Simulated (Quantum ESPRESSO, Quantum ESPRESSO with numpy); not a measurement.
# AlP: deformation potentials from strained cells, part 3 of 3

What does a small strain do to the gap and valleys of AlP? The cell was relaxed beforehand at this level; its volume lies 2.5 % under that of the starting entry.

Quantum ESPRESSO 7.5; DFT LDA, scalar-relativistic, plane waves, PseudoDojo norm-conserving pseudopotentials.

So far. Step 2 (Ground state): At this level the gap is 1.83 eV on the k-mesh of the self-consistent run, which can miss the band edges. Step 3 (Effective masses): The refined gap is 1.789 eV, 41 meV under the value on the ground-state mesh, which misses an extremum.

## 15. Strained cell: along z, -1 %

File bands.in:

```
&control
  verbosity = 'high'
   calculation = 'bands'
   prefix = 'x'
   outdir = './tmp'
   pseudo_dir = './pseudo'
/
&system
  nbnd = 16
   ibrav = 0
   nat = 4
   ntyp = 2
   ecutwfc = 48.0
   occupations = 'fixed'
/
&electrons
  diago_full_acc = .true.
  diago_thr_init = 1.0d-9
   conv_thr = 1.0d-10
   mixing_beta = 0.7
   electron_maxstep = 100
/
ATOMIC_SPECIES
 Al     26.9815  Al.upf
 P      30.9738  P.upf
CELL_PARAMETERS angstrom
     3.829680231    0.000000000    0.000000000
    -1.914840115    3.316600368    0.000000000
     0.000000000    0.000000000    6.226922599
ATOMIC_POSITIONS crystal
 Al     0.333333333   0.666666667  -0.000696996
 Al     0.666666667   0.333333333   0.499303004
 P      0.333333333   0.666666667   0.375696996
 P      0.666666667   0.333333333   0.875696996
K_POINTS crystal
 8
   0.500000000  0.500000000  0.000000000 1
   0.000000000  0.500000000  0.000000000 1
   0.500000000  0.000000000  0.000000000 1
   0.500000000  0.500000000 -0.370019804 1
   0.000000000  0.500000000 -0.370019804 1
   0.500000000  0.000000000 -0.370019804 1
   0.333333333  0.333333333  0.000000000 1
   0.000000000  0.000000000  0.000000000 1
```

Command:

```console
OMP_NUM_THREADS=1 mpirun -n 4 pw.x -nk 4 -in bands.in > bands.out
```

The log of the run:

```text
[banner, memory and clock lines left out]
Program PWSCF v.7.5

     Atomic positions and unit cell read from directory:
     ./tmp/x.save/

     Message from routine setup:
     using ibrav=0 with symmetry is DISCOURAGED, use correct ibrav instead

     G-vector sticks info

     bravais-lattice index     =            0
     lattice parameter (alat)  =       7.2370  a.u.
     unit-cell volume          =     533.7351 (a.u.)^3
     number of atoms/cell      =            4
     number of atomic types    =            2
     number of electrons       =        16.00
[...]
k = 0.0000 0.5774 0.0000 (  3002 PWs)   bands (ev):

    -4.8810  -4.1271  -0.3244   0.6119   1.5558   2.9075   3.0682   4.3339
[...]
k = 0.5000 0.2887 0.0000 (  3002 PWs)   bands (ev):

[...]
k = 0.5000 0.8660-0.2276 (  3006 PWs)   bands (ev):

[...]
[... levels at further points cut ...]
          k = 0.0000 0.0000 0.0000 (  2971 PWs)   bands (ev):

    -6.5772  -4.7745  -0.5816   4.2064   4.2064   5.1586   5.1989   5.1989
     7.4962   8.6067   9.3586   9.3586   9.9784  10.9850  10.9850  12.3286

     XML data file, pseudopotentials, collected wavefunctions
```

Wall time 1.7 s (4 MPI ranks of Arm Neoverse V1, shared host); peak memory 0.19 GiB.

From the highest filled level of the list; bands 1 to 8 are filled. Levels at the listed points:

| k1 | k2 | k3 | band 6 (eV) | band 7 (eV) | band 8 (eV) | band 9 (eV) | band 10 (eV) | band 11 (eV) |
| --- | --- | --- | --- | --- | --- | --- | --- | --- |
| 0.5 | 0.5 | 0 | -2.291 | -2.131 | -0.865 | 1.751 | 3.334 | 4.005 |
| 0 | 0.5 | 0 | -2.291 | -2.131 | -0.865 | 1.751 | 3.334 | 4.005 |
| 0.5 | 0 | 0 | -2.291 | -2.131 | -0.865 | 1.751 | 3.334 | 4.005 |
| 0.5 | 0.5 | -0.37 | -1.958 | -1.417 | -1.373 | 2.001 | 2.216 | 3.582 |
| 0 | 0.5 | -0.37 | -1.958 | -1.417 | -1.373 | 2.001 | 2.216 | 3.582 |
| 0.5 | 0 | -0.37 | -1.958 | -1.417 | -1.373 | 2.001 | 2.216 | 3.582 |
| 0.3333 | 0.3333 | 0 | -2.704 | -2.704 | -2.514 | 2.063 | 6.068 | 6.275 |
| 0 | 0 | 0 | -0.0403 | 0 | 0 | 2.297 | 3.408 | 4.16 |

## 16. Deformation potentials

Levels of different cells share no zero. Differences between bands need none; single edges are taken against the potential at the nuclei.

This step: DFT LDA, scalar-relativistic, plane waves, PseudoDojo norm-conserving pseudopotentials (Quantum ESPRESSO with numpy post-processing).

This step gave:

| Property | Result |
| --- | --- |
| modulus for uniform scaling (Voigt) | 89.8 GPa |
| conduction volume potential | 2.36 eV, from the electrostatic potential at the nuclei |
| valence volume potential | 1.413 eV, from the electrostatic potential at the nuclei |
| longitudinal constants | 158.4, 158.4, 178.6 GPa, along x, y and z of the run's Cartesian frame, ions relaxed |
| effective acoustic potentials | 6.35, 3.59 eV, electrons and holes, as the scattering model takes them: the volume part, with a shear part where a uniaxial potential or b and d were obtained; below cubic symmetry the r.m.s. over the strain directions that were run, each counted once |
| bulk modulus | 89.8 GPa |
| volume deformation potential of the gap | 0.947 eV, dE_gap/dlnV |
| pressure coefficient of the gap | -10.4 meV/GPa |

Central differences at +-0.01; hydro per unit volume strain; mean over a degenerate set; potential at the nuclei: smooth potential under a Gaussian of 0.2 Å, mean over atoms; neither reference gives absolute potentials. Deformation, by row:

| strain | band | point | kx (Å⁻¹) | ky (Å⁻¹) | kz (Å⁻¹) | dE/d(strain), from the electrostatic potential at the nuclei (eV) | the same from the deepest semicore band (eV) | lowest branch less the mean (eV) | highest branch less the mean (eV) |
| --- | --- | --- | --- | --- | --- | --- | --- | --- | --- |
| hydro | conduction | M | -0.82 | 0.474 | 0 | 2.36 | - | - | - |
| hydro | conduction | (0,-0.5,0.37) | -0.82 | 0.474 | -0.37 | 1.162 | - | - | - |
| hydro | conduction | K | 0.547 | -0.947 | 0 | 4.032 | - | - | - |
| hydro | valence | Γ | 0 | 0 | 0 | 1.413 | - | 0 | 0 |
| xx | conduction | M | -0.82 | 0.474 | 0 | 3.571 | - | - | - |
| xx | conduction | M | 0 | -0.947 | 0 | -7.498 | - | - | - |
| xx | conduction | (0,-0.5,0.37) | -0.82 | 0.474 | -0.37 | 3.873 | - | - | - |
| xx | conduction | (0,-0.5,0.37) | 0 | -0.947 | -0.37 | 0.301 | - | - | - |
| xx | conduction | K | 0.547 | -0.947 | 0 | 5.545 | - | - | - |
| xx | valence | Γ | 0 | 0 | 0 | 0.142 | - | -3.214 | 3.214 |
| zz | conduction | M | -0.82 | 0.474 | 0 | 7.302 | - | - | - |
| zz | conduction | (0,-0.5,0.37) | -0.82 | 0.474 | -0.37 | -1.861 | - | - | - |
| zz | conduction | K | 0.547 | -0.947 | 0 | 1.044 | - | - | - |
| zz | valence | Γ | 0 | 0 | 0 | 3.925 | - | 0 | 0 |

One per cent more volume, by uniform scaling, moves the gap of 1.79 eV by +9 meV.

## 17. Results

```json
{
  "modulus for uniform scaling (Voigt)": "89.8 GPa",
  "conduction volume potential": "2.36 eV, from the electrostatic potential at the nuclei",
  "valence volume potential": "1.413 eV, from the electrostatic potential at the nuclei",
  "longitudinal constants": "158.4, 158.4, 178.6 GPa, along x, y and z of the run's Cartesian frame, ions relaxed",
  "effective acoustic potentials": "6.35, 3.59 eV, electrons and holes, as the scattering model takes them: the volume part, with a shear part where a uniaxial potential or b and d were obtained; below cubic symmetry the r.m.s. over the strain directions that were run, each counted once",
  "bulk modulus": "89.8 GPa",
  "volume deformation potential of the gap": "0.947 eV, dE_gap/dlnV",
  "pressure coefficient of the gap": "-10.4 meV/GPa"
}
```

The gap changes by 0.95 eV per unit of uniform volume strain, and by -10 meV per GPa of hydrostatic pressure. Uniform shrinking of the cell narrows the gap. Differences between bands need no reference. Shifts of a single edge depend on the reference, and the one used here is not absolute.

[Launcher and loader lines and one remark on files are left out of these logs.]

[Logs are printed without paths, hosts, clocks, repeated set-up lines and the standing remarks that a program may print on its own settings, such as how far it seeks lower states.]

[Hosts, paths, dates, database ids (printed as entryN), source tags and the programs' standing remarks are cut or masked in the printed files.]
